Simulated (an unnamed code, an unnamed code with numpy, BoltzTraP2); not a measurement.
**Band extrema and thermoelectric coefficients of Cu3N**

Wanted: the gap, valleys, effective masses and constant-relaxation-time transport of Cu3N.

Main program and level: unnamed code; DFT PBE, scalar-relativistic, plane waves, PAW.

This is a report of a sequence of runs, with most program output left out.

The database entry behind the starting cell differs from later determinations by our own check (0.1 to 0.3 % short, probably kX units), so it need not match the best structure at ambient conditions.

### Step 1. The starting structure

It takes space group Pm-3m (No. 221, cubic). The conventional cell has a = 3.807 Å, b = 3.807 Å, c = 3.807 Å, α = 90.00°, β = 90.00°, γ = 90.00°. Nearest to Cu lie 2 N at 1.90 Å. Nearest to N lie 6 Cu at 1.90 Å. Farther neighbours and most contacts between anions are not listed.

As a file:

```cif
data_structure
_symmetry_space_group_name_H-M 'P 1'
_symmetry_Int_Tables_number 1
_cell_length_a 3.8070
_cell_length_b 3.8070
_cell_length_c 3.8070
_cell_angle_alpha 90.000
_cell_angle_beta 90.000
_cell_angle_gamma 90.000
_cell_volume 55.18
loop_
_atom_site_label
_atom_site_type_symbol
_atom_site_fract_x
_atom_site_fract_y
_atom_site_fract_z
_atom_site_occupancy
Cu1 Cu 0.50000 0.00000 0.00000 1
Cu2 Cu 0.00000 0.50000 0.00000 1
Cu3 Cu 0.00000 0.00000 0.50000 1
N4 N 0.00000 0.00000 0.00000 1
```

### Step 2. A first look on a coarse mesh

A coarse mesh with broad smearing shows cheaply whether there is a gap and how far the cell is from rest. The later settings follow from it.

File input.yaml:

```yaml
crystal:
  lattice:
    - [3.807, 0.0, 0.0]
    - [0.0, 3.807, 0.0]
    - [0.0, 0.0, 3.807]
  atoms:
    - { symbol: Cu, position: [0.5, 0.0, 0.0] }
    - { symbol: Cu, position: [0.0, 0.5, 0.0] }
    - { symbol: Cu, position: [0.0, 0.0, 0.5] }
    - { symbol: "N", position: [0.0, 0.0, 0.0] }
kpoints:
  mp_grid: { grid: [6, 6, 6] }
hamiltonian:
  xc: pbe
scf:
  occupations: { method: gaussian, width: 0.1 }
output:
  forces: true
  stress: true
  eigenvalues: true
```

Run with:

```console
$ dft run input.yaml --threads 2 --pin off --max-ram 5120MiB --backend cpu --events-out ev --progress --plain --runs-dir out
```

It took 1.3 s on 2 threads of Arm Neoverse V2, shared host; peak memory 0.32 GiB.

Numbers from this step:

```
free energy                         : -20258.3203 eV
energy at zero smearing             : -20258.3199 eV
smearing term TS                    : 8.46e-4 eV
pressure                            : 2.059 GPa
energy per atom                     : -5064.5800 eV
volume per atom                     : 13.79 Å³
VBM k                               : -0.5, -0.5, -0.5
CBM k                               : 0, -0.5, -0.5
gap on the ground-state mesh        : 0.1653 eV
direct gap on the ground-state mesh : 0.7055 eV
```

The cell starts compressed (2.1 GPa), and the mesh shows a gap of 0.17 eV.

### Step 3. Relaxation

Band edges move by tens of meV for each per cent of volume, so cell and ions are relaxed before anything is read from the bands.

input.yaml, the sections that differ from step 2:

```yaml
kpoints:
  mp_grid: { grid: [10, 10, 10] }
scf:
  occupations: { method: gaussian, width: 0.01 }
relax:
  adjacent_minimum: "off"
  f_tol: 0.005
  max_steps: 80
  cell: { stress_tol: 0.05 }
# crystal, hamiltonian, output: as in step 2
```

Wall time 21 s (2 threads); peak memory 0.39 GiB.

Step by step:

```csv
step,energy less that of the first step (eV),largest force component (eV/Å),pressure (GPa),volume (Å³)
1,0.0000,0.0000,1.93,55.18
2,-0.0029,0.0000,1.09,55.55
3,-0.0039,0.0000,0.03,56.04
4*,-0.0053,0.0000,0.05,56.04
5,-0.0052,0.0000,0.00,56.06
6*,-0.0053,0.0000,0.00,56.06
```

Relaxation steps marked * repeat the geometry before them on a plane-wave basis chosen anew for their cell, so energy and pressure can jump there.

The run keeps the 48 symmetry operations that it works with, so distortions that break them were not tested.

```csv
"conventional cell, symmetrised",before,after,change
a (Å),3.807,3.827,+0.5 %
b (Å),3.807,3.827,+0.5 %
c (Å),3.807,3.827,+0.5 %
volume (Å³/atom),13.79,14.02,+1.6 %
```

The relaxed structure:

```
Cu N
1.0
     3.82729    0.00000    0.00000
     0.00000    3.82729    0.00000
     0.00000    0.00000    3.82729
Cu N
3 1
Direct
  0.50000 0.00000 0.00000
  0.00000 0.50000 0.00000
  0.00000 0.00000 0.50000
  0.00000 0.00000 0.00000
```

This step gave:

| Property | Result |
| --- | --- |
| free energy | -20258.3348 eV |
| pressure | 0.001828 GPa |
| energy per atom | -5064.5837 eV |
| volume per atom | 14.02 Å³ |
| gap on the ground-state mesh | 0.2231 eV |
| direct gap on the ground-state mesh | 0.7523 eV |

The relaxation ends with a pressure of 0.00 GPa.

### Step 4. Tight relaxation

The runs that follow take small differences, which need a base closer to rest than an ordinary relaxation gives.

input.yaml, the sections that differ from step 3:

```yaml
crystal:
  lattice:
    - [3.8272904701, 0.0, 0.0]
    - [0.0, 3.8272904701, 0.0]
    - [0.0, 0.0, 3.8272904701]
  atoms:
    - { symbol: Cu, position: [0.5, 0.0, 0.0] }
    - { symbol: Cu, position: [0.0, 0.5, 0.0] }
    - { symbol: Cu, position: [0.0, 0.0, 0.5] }
    - { symbol: "N", position: [0.0, 0.0, 0.0] }
relax:
  adjacent_minimum: "off"
  f_tol: 0.001
  max_steps: 60
  cell: { stress_tol: 0.01 }
# kpoints, hamiltonian, scf, output: as in step 3
```

Run time: 8.4 s. Hardware: 2 threads; peak memory 0.39 GiB.

Little changed from the start: no atom moved by 0.005 Å and no cell edge by 0.1 %.

Numbers from this step:

| Property | Result |
| --- | --- |
| pressure | 0.001804 GPa |

### Step 5. Bands over the whole zone

A mesh of 16×16×16 points at fixed density shows where the extrema lie and feeds the interpolation.

input.yaml, the sections that differ from step 4:

```yaml
kpoints:
  mp_grid: { grid: [10, 10, 10] }
  band_path:
    path:
      - [[0.0, 0.0, 0.0], [0.0, 0.5, 0.0], [0.5, 0.5, 0.0], [0.0, 0.0, 0.0], [0.5, 0.5, 0.5], [0.0, 0.5, 0.0]]
      - [[0.5, 0.5, 0.5], [0.5, 0.5, 0.0]]
    npoints: 8
scf:
  occupations: { method: gaussian, width: 0.01 }
  n_extra_bands: 10
output:
  eigenvalues: true
  boltztrap: { nscf_kmesh: [16, 16, 16] }
checkpoint:
  read: start.run
  write: ck
  compress: false
  write_wavefunctions: false
  write_every: 100000
# crystal, hamiltonian: as in step 4
# relax: removed
```

Run time: 11 s. Hardware: 2 threads; peak memory 0.41 GiB; 22 s of CPU time.

This step gave:

* free energy: -20258.3349 eV

The electronic bands at the labelled points (eV, zero at the Fermi level of the run; v1 is the highest filled band, c1 the lowest empty one):

```csv
point,v4,v3,v2,v1,c1,c2,c3,c4
Γ,-1.89,-1.89,-1.89,-1.84,0.86,5.10,5.10,6.44
halfway,-1.99,-1.89,-1.72,-1.72,1.35,3.60,5.49,6.71
X,-2.23,-1.89,-1.49,-1.49,1.41,3.21,6.54,7.05
halfway,-2.21,-2.11,-1.26,-1.09,2.13,2.48,4.72,5.66
M,-2.19,-1.15,-1.15,-0.79,0.11,3.36,4.68,4.68
halfway,-2.11,-2.09,-1.37,-1.30,2.01,3.21,4.27,6.90
Γ,-1.89,-1.89,-1.89,-1.84,0.86,5.10,5.10,6.44
halfway,-2.31,-1.90,-0.99,-0.99,2.40,3.71,3.71,4.74
R,-1.93,-0.11,-0.11,-0.11,0.71,0.71,0.71,6.04
halfway,-2.01,-2.00,-1.31,-0.50,2.33,2.75,3.21,5.70
X,-2.23,-1.89,-1.49,-1.49,1.41,3.21,6.54,7.05
jump to R,-1.93,-0.11,-0.11,-0.11,0.71,0.71,0.71,6.04
halfway,-2.10,-1.00,-1.00,-0.39,0.36,2.94,2.94,5.25
M,-2.19,-1.15,-1.15,-0.79,0.11,3.36,4.68,4.68
```

On this path the gap is indirect, 0.22 eV, with the valence top at R and the conduction bottom at M. The least direct gap is 0.75 eV.

### Step 6. Effective masses

Central differences along 13 directions give the curvature at each extremum. Two step lengths are used, which the caption names.

input.yaml, the sections that differ from step 5:

```yaml
kpoints:
  mp_grid: { grid: [10, 10, 10] }
output:
  eigenvalues: true
  eigenstates:
    kpoints:
      - [0.0, -0.5, -0.5]
      - [0.004873058, -0.5, -0.5]
      - [0.0, -0.495126942, -0.5]
      - [0.0, -0.5, -0.495126942]
      - [0.003445772, -0.496554228, -0.5]
      - [0.003445772, -0.503445772, -0.5]
      - [0.003445772, -0.5, -0.496554228]
      - [0.003445772, -0.5, -0.503445772]
      [... 151 more points cut here ...]
# crystal, hamiltonian, scf, checkpoint: as in step 5
```

It took 9.7 s on 2 threads; peak memory 0.4 GiB.

Numbers from this step:

```
gap                             : 0.2231 eV
least direct gap at the extrema : 0.8244 eV
```

Principal masses from central differences at 0.008 and 0.03 1/Å; none where several bands meet, where no mass tensor could be fitted or where the gap at the point is too small for a parabola. Band extrema:

```csv
band,point,k1,k2,k3,valleys in the zone,degeneracy,E - E_VBM (eV),direct gap there (eV),m1 (m_e),m2 (m_e),m3 (m_e),DOS mass of one valley (m_e),conductivity mass (m_e),non-parabolicity (1/eV)
conduction,M,0,-0.5,-0.5,3,1,0.2231,0.8964,0.147,0.147,2.42,0.375,0.214,-
conduction,Γ,0,0,0,1,1,0.9692,2.701,0.835,0.835,0.835,0.835,0.835,-
valence,R,-0.5,-0.5,-0.5,1,3,0,0.8244,-,-,-,-,-,-
```

Cartesian directions of the cell. Directional masses, by row:

```csv
band,point,branch from the edge,offset from the edge (eV),m along 100 (m_e),m along 010 (m_e),m along 001 (m_e),m along 110 (m_e),m along 101 (m_e),m along 011 (m_e),m along 111 (m_e)
conduction,M,1,0,2.43,0.147,0.147,0.278,0.278,0.147,0.214
conduction,Γ,1,0,0.835,0.835,0.835,0.835,0.835,0.835,0.834
valence,R,1,0,2.11,2.11,2.11,3.98,3.98,3.98,0.381
valence,R,2,0,0.136,0.136,0.136,0.136,0.136,0.136,0.381
valence,R,3,0,0.136,0.136,0.136,0.132,0.132,0.132,0.1
```

The band alignment (eV, zero at the valence-band maximum):

```csv
,energy (eV)
conduction M,0.22
conduction Γ,0.97
valence R,0.00
valence R,0.00
valence R,0.00
```

The refined gap is 0.223 eV, within a few meV of the value on the ground-state mesh. The valence top is threefold here, which spin–orbit coupling would split.

### Step 7. Boltzmann transport at constant relaxation time

Boltzmann transport with one relaxation time: doping only moves the chemical potential, and τ drops out of the Seebeck and Hall coefficients.

This step: DFT PBE, scalar-relativistic, plane waves, PAW (unnamed code with numpy post-processing).

Numbers from this step:

| Item | Value |
| --- | --- |
| hole density-of-states mass at 300 K | 2.18 m_e, all valleys |
| electron density-of-states mass at 300 K | 0.806 m_e, all valleys; rough where light |
| gap used | 0.2231 eV |

Rigid bands, constant relaxation time; rows that the mesh does not resolve are left out; x, y and z agree. Transport, by row, the first 40 of 47 rows:

```csv
T (K),"doping (cm^-3, + holes)",mu - E_VBM (eV),S x (uV/K),sigma/tau x (1/(Ω m s)),kappa_e/tau x (W/(m K s)),S² sigma/tau x (W/(m K² s)),"R_H, B along z (cm³/C)",Lorenz number (1e-8 V²/K²),conductivity mass (m_e),minority/majority carriers,mean S with tau ~ 1/DOS (uV/K)
300,-1.00e21,0.6342,-25.6,9.92e19,7.11e14,6.50e10,-0.005,2.39,0.284,1.80e-12,-10.1
300,-3.00e20,0.4153,-53.8,3.34e19,2.32e14,9.68e10,-0.0166,2.31,0.253,2.80e-8,-33.2
300,-1.00e20,0.3124,-102.9,1.17e19,7.50e13,1.24e11,-0.0498,2.13,0.24,4.60e-6,-71.9
300,-1.00e19,0.2126,-269.3,1.22e18,7.14e12,8.84e10,-0.494,1.95,0.232,0.0022,-229.3
300,-3.00e18,0.1787,-360,3.78e17,3.26e12,4.90e10,-1.58,2.87,0.229,0.026,-324.6
300,-1.00e18,0.1537,-391.5,1.55e17,3.82e12,2.38e10,-3.65,8.2,-,0.17,-392.3
300,-1.00e17,0.1335,-287.1,8.49e16,5.94e12,7.00e9,-5.37,23.3,-,0.82,-410.8
300,1.00e17,0.1284,-223.3,7.64e16,6.52e12,3.81e9,-5.28,28.5,-,0.82,-400.8
300,1.00e18,0.1084,134.8,6.94e16,7.09e12,1.26e9,-1.82,34,-,0.18,-240
300,3.00e18,0.084,395.7,1.20e17,4.49e12,1.89e10,0.794,12.4,0.721,0.027,148.2
300,1.00e19,0.0527,383.9,3.62e17,3.14e12,5.34e10,0.419,2.89,0.779,0.0025,303.8
300,3.00e19,0.022,299.3,1.08e18,6.09e12,9.70e10,0.14,1.88,0.781,2.50e-4,242.4
300,1.00e20,-0.0171,201.2,3.62e18,1.97e13,1.46e11,0.0374,1.82,0.779,1.70e-5,147.1
300,3.00e20,-0.0649,122,1.03e19,5.94e13,1.54e11,0.0108,1.92,0.819,8.80e-7,75.6
300,1.00e21,-0.1494,57.9,2.80e19,1.86e14,9.38e10,0.00496,2.22,1.01,1.00e-8,29.9
600,-1.00e21,0.627,-51.2,9.78e19,1.37e15,2.57e11,-0.00502,2.33,0.288,1.30e-6,-22.4
600,-3.00e20,0.4037,-101.5,3.28e19,4.20e14,3.38e11,-0.0167,2.13,0.258,3.30e-4,-66.7
600,-1.00e20,0.2893,-169.7,1.15e19,1.48e14,3.32e11,-0.0493,2.14,0.247,0.009,-129.8
600,-3.00e19,0.2117,-230.4,4.08e18,9.48e13,2.16e11,-0.136,3.88,-,0.12,-205.9
600,-1.00e19,0.1744,-219.3,2.39e18,1.16e14,1.15e11,-0.21,8.11,-,0.45,-242.2
600,-3.00e18,0.1593,-188.8,1.99e18,1.32e14,7.08e10,-0.229,11.1,-,0.79,-250.8
600,-1.00e18,0.155,-176,1.90e18,1.37e14,5.87e10,-0.231,12,-,0.92,-252
600,-1.00e17,0.153,-169.6,1.86e18,1.39e14,5.34e10,-0.231,12.5,-,0.99,-252.3
600,1.00e17,0.1526,-168.1,1.85e18,1.39e14,5.22e10,-0.231,12.6,-,0.99,-252.3
600,1.00e18,0.1506,-161.3,1.81e18,1.41e14,4.72e10,-0.231,13,-,0.92,-252.4
600,3.00e18,0.1464,-144.8,1.74e18,1.46e14,3.66e10,-0.228,13.9,-,0.79,-252
600,1.00e19,0.1319,-76.7,1.59e18,1.58e14,9.34e9,-0.199,16.6,-,0.46,-243.3
600,3.00e19,0.0986,109,1.63e18,1.54e14,1.93e10,-0.0619,15.8,-,0.13,-162.3
600,1.00e20,0.0385,241,3.32e18,9.73e13,1.93e11,0.0301,4.88,0.862,0.015,81.6
600,3.00e20,-0.0304,191.5,8.98e18,1.14e14,3.29e11,0.0149,2.12,0.943,0.0013,123.3
600,1.00e21,-0.1325,113.5,2.60e19,3.16e14,3.35e11,0.0062,2.03,1.08,5.40e-5,67.3
900,-1.00e21,0.615,-75.8,9.61e19,1.93e15,5.52e11,-0.00503,2.23,0.293,1.70e-4,-36.4
900,-3.00e20,0.384,-137.6,3.23e19,6.37e14,6.13e11,-0.0165,2.19,0.264,0.011,-95.6
900,-1.00e20,0.2645,-185.8,1.32e19,4.12e14,4.54e11,-0.0402,3.48,-,0.14,-156.9
900,-3.00e19,0.2049,-177.1,7.98e18,4.79e14,2.50e11,-0.0595,6.66,-,0.53,-190.9
900,-1.00e19,0.1867,-158.9,6.97e18,5.20e14,1.76e11,-0.0631,8.29,-,0.81,-198.6
900,-3.00e18,0.1804,-150.2,6.68e18,5.36e14,1.51e11,-0.0636,8.91,-,0.94,-200.7
900,-1.00e18,0.1786,-147.5,6.60e18,5.40e14,1.44e11,-0.0637,9.09,-,0.98,-201.2
900,-1.00e17,0.1778,-146.2,6.57e18,5.42e14,1.40e11,-0.0637,9.17,-,1,-201.4
900,1.00e17,0.1776,-145.9,6.56e18,5.42e14,1.40e11,-0.0637,9.19,-,1,-201.5
```

Mean of the diagonal. Table of Seebeck coefficient by p-type doping:

```csv
p-type doping (cm^-3),300 K (μV/K),600 K (μV/K),900 K (μV/K)
1.0e17,-223,-168,-146
1.0e18,135,-161,-145
3.0e18,396,-145,-142
1.0e19,384,-76.7,-131
3.0e19,299,109,-93.4
1.0e20,201,241,49.3
3.0e20,122,192,184
1.0e21,57.9,114,152
```

The density of states by energy, zero at the valence-band maximum; read off at these points:

```csv
energy (eV),density of states (states/eV/cell)
-1.50,2.17
-1.40,3.53
-1.30,4.77
-1.20,5.06
-1.10,5.99
-1.06,6.92
-1.00,4.13
-0.90,3.00
-0.80,2.60
-0.70,2.39
-0.60,1.86
-0.50,1.51
-0.40,1.25
-0.30,0.992
-0.20,0.765
-0.10,0.502
0.00,0.055
0.10,0
0.20,0
0.30,0.0790
0.40,0.159
0.50,0.155
0.60,0.221
0.70,0.249
0.80,0.34
0.90,0.396
1.00,0.51
1.10,0.559
1.20,0.736
1.30,0.729
1.40,0.815
1.50,0.863
1.60,1.37
1.70,1.40
```

The hot, lightly doped rows show conduction by both carriers. Its onset is set by the gap, which a semilocal level does not get right.

Settings: bands on 16×16×16 points, 1115 star functions (5 a point), sums on 96×96×96; no shift of the gap.

The thermal density-of-states mass of electrons, 0.81 mₑ, agrees with 0.78 mₑ from the curvature and the valley count.

### Step 8. BoltzTraP2

A public code on the same bands checks the own sums.

This step: DFT PBE, scalar-relativistic, plane waves, PAW; rigid bands, constant relaxation time (BoltzTraP2 26.3.1).

Run with:

```console
$ btp2 -vv -n 2 interpolate -m 5 -e -0.1 -E 0.1 boltztrap.boltztrap
$ btp2 -vv -n 2 integrate interpolation.bt2 250:800:250
```

It took 4.8 s on 2 threads; peak memory 0.47 GiB; 5.9 s of CPU time.

Resolved: 1.6 or more steps of the interpolation mesh to the thermal or Fermi wavevector, and some 400 points in the thermal shell; interpolated between the rows of .condtens and .halltens to the stated doping; x, y and z agree. Transport, by row:

```csv
T (K),"doping (cm^-3, + holes)",mu - E_VBM (eV),S x (uV/K),sigma/tau x (1/(Ω m s)),kappa_e/tau x (W/(m K s)),"R_H xyz, B along z (cm³/C)",resolved by the mesh
250,-1.00e21,0.6364,-26.5,1.10e20,5.64e14,-0.00441,no
250,-3.00e20,0.419,-66.9,3.26e19,1.98e14,-0.0169,no
250,-1.00e20,0.3149,-77.6,1.30e19,5.61e13,-0.0449,no
250,-3.00e19,0.256,-178.7,3.38e18,1.89e13,-0.178,no
250,-1.00e19,0.2218,-239.4,1.20e18,7.10e12,-0.507,no
250,-1.00e18,0.1685,-411.4,1.35e17,1.13e12,-4.46,no
250,1.00e18,0.088,442.3,4.24e16,1.47e12,3.16,yes
250,1.00e19,0.0377,357.1,3.77e17,1.93e12,0.538,yes
250,3.00e19,0.0112,265.4,1.13e18,5.59e12,0.169,yes
250,1.00e20,-0.0238,175.1,3.60e18,1.96e13,0.0394,no
250,3.00e20,-0.069,117,1.04e19,5.00e13,0.00923,no
250,1.00e21,-0.1511,48.6,2.75e19,1.66e14,0.00514,yes
500,-1.00e21,0.6305,-44.4,1.01e20,1.11e15,-0.00487,no
500,-3.00e20,0.4093,-91.2,3.31e19,3.53e14,-0.0166,no
500,-1.00e20,0.2986,-149.2,1.16e19,1.19e14,-0.0496,no
500,-3.00e19,0.224,-233.6,3.68e18,4.71e13,-0.157,no
500,-1.00e19,0.1794,-262.5,1.61e18,4.85e13,-0.338,no
500,-1.00e18,0.1488,-201.3,9.77e17,6.64e13,-0.459,no
500,1.00e18,0.1416,-164.5,8.98e17,7.10e13,-0.451,no
500,1.00e19,0.1121,42.4,7.86e17,7.94e13,-0.231,yes
500,3.00e19,0.0731,250.9,1.17e18,5.79e13,0.0412,yes
500,1.00e20,0.0173,250.2,3.29e18,4.40e13,0.0369,yes
500,3.00e20,-0.0442,174.8,9.31e18,8.67e13,0.0132,yes
500,1.00e21,-0.1398,96,2.66e19,2.76e14,0.00578,yes
750,-1.00e21,0.6219,-64,9.76e19,1.64e15,-0.00499,no
750,-3.00e20,0.395,-122.2,3.25e19,5.12e14,-0.0166,no
750,-1.00e20,0.2754,-185,1.19e19,2.36e14,-0.0464,yes
750,-3.00e19,0.2037,-203,5.55e18,2.41e14,-0.0921,no
750,-1.00e19,0.179,-180.4,4.34e18,2.76e14,-0.107,no
750,-1.00e18,0.1664,-157.3,3.89e18,2.98e14,-0.11,no
750,1.00e18,0.1638,-151.6,3.82e18,3.03e14,-0.11,no
750,1.00e19,0.1513,-118.7,3.50e18,3.23e14,-0.106,no
750,3.00e19,0.1288,-40,3.19e18,3.48e14,-0.084,yes
750,1.00e20,0.0711,159.1,3.87e18,2.98e14,-8.08e-4,yes
750,3.00e20,-0.0068,202.3,8.65e18,2.12e14,0.0145,yes
750,1.00e21,-0.1195,135.5,2.50e19,3.85e14,0.00665,yes
```

### Step 9. Results

| Item | Value |
| --- | --- |
| gap | 0.223 eV, indirect |
| valence-band maximum | R |
| conduction-band minimum | M |
| electron masses (mₑ) | 0.147, 0.147, 2.42 |
| electron valleys | 3 |
| hole masses along [100], from the top branch down (mₑ) | 2.11, 0.136, 0.136 |
| hole masses along [111], from the top branch down (mₑ) | 0.381, 0.381, 0.1 |
| Seebeck coefficient at 300 K, n-type 1e19 cm⁻³ (x, y, z) | -269, -269, -269 µV/K |
| Seebeck coefficient at 300 K, p-type 1e19 cm⁻³ (x, y, z) | 384, 384, 384 µV/K |

**Reading.** Cu3N has an indirect gap of 0.22 eV at this level, from R to M. The conduction valley is strongly anisotropic: its heaviest mass is 16 times its lightest. The valence top is 3-fold degenerate, so holes have several branches whose masses depend on direction. At 1e20 cm⁻³ and 300 K the power factor over τ is larger for holes, by a factor of 1.2; equal relaxation times are assumed, which favours heavy bands. At low doping and high temperature, carriers excited across this gap cut the Seebeck coefficient and raise the Lorenz number. Semilocal functionals usually give gaps that are too small, and light masses that are too light along with them. Without spin–orbit coupling the valence top is threefold; the coupling would split off one band and change the heavy-hole masses. Heavy hole masses rest on level differences of a few meV, which the changing plane-wave count disturbs at this cutoff; they can be off by a quarter.

[Launcher and loader lines and one remark on files are left out of these logs.]

[Logs are printed without paths, hosts, clocks, repeated set-up lines and the standing remarks that a program may print on its own settings, such as how far it seeks lower states.]

[Hosts, paths, dates, database ids (printed as entryN), source tags and the programs' standing remarks are cut or masked in the printed files.]
